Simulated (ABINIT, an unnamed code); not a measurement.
# Rb2Te (Fm-3m): G0W0 with ABINIT, start to end

Wanted: ground state, empty states, screening and self-energy for Rb2Te (Fm-3m).

Main program and level: ABINIT 10.8.3; LDA and many-body steps on it, plane waves.

Most raw output is cut from this account.

## Step 1: Starting point

It takes space group Fm-3m (No. 225, cubic). Conventional cell: a = 8.562 Å, b = 8.562 Å, c = 8.562 Å, α = 90.00°, β = 90.00°, γ = 90.00°. Rb has 4 Te at 3.71 Å nearest. Te has 8 Rb at 3.71 Å nearest. Farther neighbours and most contacts between anions are not listed.

Structure file:

```cif
data_structure
_symmetry_space_group_name_H-M 'Fm-3m'
_symmetry_Int_Tables_number 225
_cell_length_a 8.5622
_cell_length_b 8.5622
_cell_length_c 8.5622
_cell_angle_alpha 90.000
_cell_angle_beta 90.000
_cell_angle_gamma 90.000
_cell_volume 627.71
loop_
_atom_site_label
_atom_site_type_symbol
_atom_site_symmetry_multiplicity
_atom_site_Wyckoff_symbol
_atom_site_fract_x
_atom_site_fract_y
_atom_site_fract_z
_atom_site_occupancy
Rb1 Rb 8 c 0.25000 0.75000 0.75000 1
Te1 Te 4 a 0.00000 0.00000 0.00000 1
```

The cell and positions are those that the Materials Project relaxed with its own functionals (PBE, PBE+U or r2SCAN), kept fixed. Spin-orbit coupling is left out unless a step names it.

## Step 2: Ground state

This step: ABINIT 10.8.3; DFT, LDA, plane waves, norm-conserving pseudopotentials.

The ground-state density comes first.

run.abi

```
acell 3*1.0 Angstrom
rprim 
  -0.000000000000 4.281104429000 4.281104429000
  4.281104429000 -0.000000000000 4.281104429000
  4.281104429000 4.281104429000 -0.000000000000
ntypat 2
znucl 37 52
natom 3
typat 1 1 2
xred 
  0.250000000000 0.250000000000 0.250000000000
  0.750000000000 0.750000000000 0.750000000000
  0.000000000000 0.000000000000 0.000000000000
pp_dirpath "pseudos"
pseudos "Rb.upf, Te.upf"
ecut 39
ngkpt 4 4 4
nshiftk 1
shiftk 0 0 0
kptopt 1
chksymbreak 0
nband 26
occopt 1
tolvrs 1e-10
nstep 60
prtwf 0
optforces 0
optstress 0
indata_prefix "in"
outdata_prefix "out"
tmpdata_prefix "tmp"
```

The run is started by

```sh
OMP_NUM_THREADS=1 mpirun -n 4 abinit run.abi > log
```

It took 35 s on 4 MPI ranks of Intel Xeon Platinum 8488C (Sapphire Rapids), shared host; peak memory 0.68 GiB.

Numbers from this step:

| Quantity | Value |
| --- | --- |
| total energy | -9123.4432 eV |
| gap | 1.648 eV |
| k of the valence top | 0.5, 0.5, 0 |
| k of the conduction bottom | 0, 0, 0 |
| least direct gap | 1.851 eV |

The gap is indirect, with the least direct gap 0.20 eV higher.

## Step 3: Bands along the symmetry lines

Levels along a band path, at the cheap level, show where the edges lie and whether the meshes to come will hold them.

run.abi

```
acell 3*1.0 Angstrom
rprim 
  -0.000000000000 4.281104429000 4.281104429000
  4.281104429000 -0.000000000000 4.281104429000
  4.281104429000 4.281104429000 -0.000000000000
ntypat 2
znucl 37 52
natom 3
typat 1 1 2
xred 
  0.250000000000 0.250000000000 0.250000000000
  0.750000000000 0.750000000000 0.750000000000
  0.000000000000 0.000000000000 0.000000000000
pp_dirpath "pseudos"
pseudos "Rb.upf, Te.upf"
ecut 39
iscf -2
irdden 1
kptopt 0
nkpt 50
kpt 
  0.00000000 0.00000000 0.00000000
  0.06250000 0.00000000 0.06250000
  0.12500000 0.00000000 0.12500000
  0.18750000 0.00000000 0.18750000
  0.25000000 0.00000000 0.25000000
  0.31250000 0.00000000 0.31250000
  0.37500000 0.00000000 0.37500000
  0.43750000 0.00000000 0.43750000
  0.50000000 0.00000000 0.50000000
  0.51562500 0.03125000 0.51562500
  0.53125000 0.06250000 0.53125000
  0.54687500 0.09375000 0.54687500
  0.56250000 0.12500000 0.56250000
  0.57812500 0.15625000 0.57812500
  0.59375000 0.18750000 0.59375000
  0.60937500 0.21875000 0.60937500
  0.62500000 0.25000000 0.62500000
  0.37500000 0.37500000 0.75000000
  0.32812500 0.32812500 0.65625000
  0.28125000 0.28125000 0.56250000
  0.23437500 0.23437500 0.46875000
  0.18750000 0.18750000 0.37500000
  0.14062500 0.14062500 0.28125000
  0.09375000 0.09375000 0.18750000
  0.04687500 0.04687500 0.09375000
  0.00000000 0.00000000 0.00000000
  0.06250000 0.06250000 0.06250000
  0.12500000 0.12500000 0.12500000
  0.18750000 0.18750000 0.18750000
  0.25000000 0.25000000 0.25000000
  0.31250000 0.31250000 0.31250000
  0.37500000 0.37500000 0.37500000
  0.43750000 0.43750000 0.43750000
  0.50000000 0.50000000 0.50000000
  0.50000000 0.46875000 0.53125000
  0.50000000 0.43750000 0.56250000
  0.50000000 0.40625000 0.59375000
  0.50000000 0.37500000 0.62500000
  0.50000000 0.34375000 0.65625000
  0.50000000 0.31250000 0.68750000
  0.50000000 0.28125000 0.71875000
  0.50000000 0.25000000 0.75000000
  0.50000000 0.21875000 0.71875000
  0.50000000 0.18750000 0.68750000
  0.50000000 0.15625000 0.65625000
  0.50000000 0.12500000 0.62500000
  0.50000000 0.09375000 0.59375000
  0.50000000 0.06250000 0.56250000
  0.50000000 0.03125000 0.53125000
  0.50000000 0.00000000 0.50000000
istwfk *1
nband 28
nbdbuf 2
tolwfr 1e-08
nstep 40
prtwf 0
prtvol 0
indata_prefix "in"
outdata_prefix "out"
tmpdata_prefix "tmp"
```

Elapsed: 1.7 min, on 4 MPI ranks; peak memory 0.72 GiB; 6.9 min of CPU time.

This step gave:

* gap: 1.648 eV
* k of the valence top: 0.5, 0, 0.5
* k of the conduction bottom: 0, 0, 0
* least direct gap: 1.851 eV

The gap is 1.648 eV, as in the run before at this level.

Electronic bands along the path, in eV, zero at the top of the highest filled band:

| point | band 18 | band 19 | band 20 | band 21 | band 22 | band 23 | band 24 | band 25 |
| --- | --- | --- | --- | --- | --- | --- | --- | --- |
| Γ | -8.65 | -0.20 | -0.20 | -0.20 | 1.65 | 4.25 | 4.25 | 6.20 |
| halfway | -8.51 | -0.61 | -0.10 | -0.10 | 2.92 | 3.84 | 4.62 | 4.81 |
| X | -8.41 | -0.80 | 0.00 | 0.00 | 2.84 | 3.77 | 5.20 | 5.41 |
| halfway | -8.41 | -0.74 | -0.06 | 0.00 | 2.89 | 3.85 | 5.23 | 5.23 |
| U | -8.41 | -0.60 | -0.22 | -0.02 | 3.03 | 4.02 | 4.97 | 5.28 |
| jump to K | -8.41 | -0.60 | -0.22 | -0.02 | 3.03 | 4.02 | 4.97 | 5.28 |
| halfway | -8.51 | -0.52 | -0.17 | -0.12 | 2.97 | 4.17 | 4.35 | 5.20 |
| Γ | -8.65 | -0.20 | -0.20 | -0.20 | 1.65 | 4.25 | 4.25 | 6.20 |
| halfway | -8.54 | -0.50 | -0.14 | -0.14 | 2.62 | 4.35 | 4.35 | 5.13 |
| L | -8.45 | -0.62 | -0.08 | -0.08 | 3.54 | 3.94 | 4.55 | 4.55 |
| halfway | -8.43 | -0.52 | -0.26 | -0.05 | 3.34 | 4.02 | 4.65 | 4.82 |
| W | -8.41 | -0.42 | -0.42 | -0.01 | 3.01 | 4.38 | 4.38 | 5.26 |
| halfway | -8.41 | -0.69 | -0.13 | -0.01 | 2.92 | 3.94 | 4.96 | 5.42 |
| X | -8.41 | -0.80 | 0.00 | 0.00 | 2.84 | 3.77 | 5.20 | 5.41 |

## Step 4: Empty states on the mesh, 2×2×2 mesh, 140 bands

The sums over transitions need many empty states on a uniform mesh; this step solves for them.

run.abi

```
acell 3*1.0 Angstrom
rprim 
  -0.000000000000 4.281104429000 4.281104429000
  4.281104429000 -0.000000000000 4.281104429000
  4.281104429000 4.281104429000 -0.000000000000
ntypat 2
znucl 37 52
natom 3
typat 1 1 2
xred 
  0.250000000000 0.250000000000 0.250000000000
  0.750000000000 0.750000000000 0.750000000000
  0.000000000000 0.000000000000 0.000000000000
pp_dirpath "pseudos"
pseudos "Rb.upf, Te.upf"
ecut 39
ngkpt 2 2 2
nshiftk 1
shiftk 0 0 0
kptopt 1
chksymbreak 0
iscf -2
irdden 1
istwfk *1
nband 140
nbdbuf 12
tolwfr 1e-09
nstep 60
prtvol 0
indata_prefix "in"
outdata_prefix "out"
tmpdata_prefix "tmp"
```

The run is started by

```sh
OMP_NUM_THREADS=1 mpirun -n 3 abinit run.abi > log
```

Elapsed: 65 s, on 3 MPI ranks; peak memory 0.48 GiB.

Numbers from this step:

* gap: 1.648 eV
* k of the valence top: 0.5, 0.5, 0
* k of the conduction bottom: 0, 0, 0
* least direct gap: 1.851 eV
* k points computed: 3
* lowest point of the top converged band, above the valence top: 39.79 eV

On this mesh the gap is 1.648 eV.

## Step 5: Screening, 2×2×2 mesh, 128 bands, screening to 98 eV

The RPA dielectric matrix is built and inverted for each q.

This step: RPA screening on LDA, plane waves, norm-conserving pseudopotentials.

run.abi: that of step 4 with these lines changed.

```diff
@@ -21,10 +21,11 @@
 chksymbreak 0
-iscf -2
-irdden 1
 istwfk *1
-nband 140
-nbdbuf 12
-tolwfr 1e-09
-nstep 60
-prtvol 0
+occopt 1
+irdwfk 1
+optdriver 3
+nband 128
+ecuteps 3.6
+inclvkb 2
+awtr 1
+symchi 1
 indata_prefix "in"
```

The run is started by

```sh
OMP_NUM_THREADS=1 mpirun -n 4 abinit run.abi > log
```

Wall time 21 s (4 MPI ranks); peak memory 1.6 GiB; 82 s of CPU time.

This step gave:

| Item | Value |
| --- | --- |
| ε∞ with local fields, on this mesh, along the program's q direction | 4.565 |
| the same without local fields | 5.717 |
| plasma frequency | 19.21 eV |
| plane waves in the screening matrix | 331 |

Local fields lower ε∞ by 20 %. On a Γ-centred mesh this coarse the value itself is usually too large, while a short band sum pulls it down.

## Step 6: Self-energy, 2×2×2 mesh, 128 bands, screening to 98 eV

The self-energy is evaluated for the states that the input lists, and the levels follow from it, in one-shot runs by the linearised quasiparticle equation.

This step: G0W0 on LDA, plane waves, norm-conserving pseudopotentials.

run.abi: that of step 5 with these lines changed.

```diff
@@ -24,8 +24,17 @@
 irdwfk 1
-optdriver 3
+optdriver 4
 nband 128
+gwcalctyp 0
+ecutsigx 39
+symsigma 1
+nkptgw 2
+kptgw 
+  0.5000000000 0.5000000000 0.0000000000
+  0.0000000000 0.0000000000 0.0000000000
+bdgw 
+  20 23
+  19 24
 ecuteps 3.6
-inclvkb 2
-awtr 1
-symchi 1
+irdscr 1
+ppmodel 1
 indata_prefix "in"
```

Wall time 11 s (4 MPI ranks); peak memory 1.5 GiB; 44 s of CPU time.

Numbers from this step:

| Quantity | Value |
| --- | --- |
| G0W0 gap on the points computed | 2.862 eV |
| starting gap on the mesh | 1.648 eV |
| k of the valence top | 0.5, 0.5, 0 |
| k of the conduction bottom | 0, 0, 0 |
| Z at the valence top | 0.792 |
| Z at the conduction bottom | 0.833 |
| least direct G0W0 gap on the computed points | 3.07 eV |

The gap on the mesh goes from 1.65 eV to 2.86 eV, a correction of +1.21 eV.

Limits: finite bands, cutoff and mesh; no spin-orbit coupling; coarse k mesh. v1 is the top filled band, c1 the lowest empty one. Levels before and after the correction, in eV, zero at the valence-band top of each column:

|  | conduction bottom | valence top |
| --- | --- | --- |
| Kohn-Sham | 1.65 | 0.00 |
| G0W0 | 2.86 | 0.00 |

|  | level | energy (eV) |
| --- | --- | --- |
| Kohn-Sham | (0.5 0.5 0) v2-v1 | 0.000 |
| Kohn-Sham | (0.5 0.5 0) c1 | 2.845 |
| Kohn-Sham | (0.5 0.5 0) c2 | 3.770 |
| Kohn-Sham | Γ v3-v1 | -0.204 |
| Kohn-Sham | Γ c1 | 1.648 |
| Kohn-Sham | Γ c2-c3 | 4.253 |
| G0W0 | (0.5 0.5 0) v2-v1 | 0.000 |
| G0W0 | (0.5 0.5 0) c1 | 3.861 |
| G0W0 | (0.5 0.5 0) c2 | 5.280 |
| G0W0 | Γ v3-v1 | -0.208 |
| G0W0 | Γ c1 | 2.862 |
| G0W0 | Γ c2-c3 | 5.852 |

## Step 7: Where the time went

Times are wall times on the hardware named with each run, good to a factor of about two.

| step | time | share | memory (GiB) |
| --- | --- | --- | --- |
| ground state | 35 s | 15 % | 0.68 |
| bands along the symmetry lines | 1.7 min | 44 % | 0.72 |
| empty states on the mesh | 65 s | 28 % | 0.48 |
| screening | 21 s | 9 % | 1.6 |
| self-energy | 11 s | 5 % | 1.5 |

## Step 8: What came out

* LDA gap: 1.65 eV, indirect
* G0W0 gap on the mesh: 2.86 eV
* GW settings: 2×2×2 mesh, 128 bands, screening to 98 eV, Godby-Needs plasmon pole
* known limits: not at the basis limit; no spin-orbit coupling; coarse k mesh

What this shows: G0W0 moves the gap on the mesh from 1.65 eV to 2.86 eV (+1.21 eV), with Z of 0.79 and 0.83 at the edges. Local fields lower the RPA ε∞ on this mesh from 5.72 to 4.57; a Γ-centred mesh this coarse tends to raise both, most where the direct gap is narrow, while a short band sum lowers them. Only 2 of the mesh's irreducible points were corrected, so a valley elsewhere could overtake. The dearest step here is «bands along the symmetry lines». Bands and cutoff are finite, so the gap is not at the basis limit. The miss can reach some tenths of an eV and take either sign; the mesh is an error of its own. In the G0W0 run levels were corrected at 2 k points alone, so a gap called «on the mesh» is the least over those, and an edge elsewhere would be missed. The 2×2×2 mesh is coarse for this cell, which bears on the long-range parts of exchange and screening. The many-body steps are scalar-relativistic: spin-orbit coupling is not in them.

[Paths, hosts, dates, memory and timing lines, banners, echoed tables and standing remarks are left out of the program output.]

[Logs are printed without paths, hosts, clocks, repeated set-up lines and the standing remarks that a program may print on its own settings, such as how far it seeks lower states.]

[Runs of the session that timed out or met a known fault of the program may be left out.]

[Hosts, paths, dates, database ids (printed as entryN), source tags and the programs' standing remarks are cut or masked in the printed files.]

[G0W0 gaps are taken among the corrected bands and points alone; a level outside them can change the order at an edge.]

[Where the unnamed code stands beside ABINIT at settings called matched, ABINIT's density can come from a denser mesh and the files from another edition; pairs whose starting gaps differed by over 0.03 eV were left out, so agreement reads better than it is.]
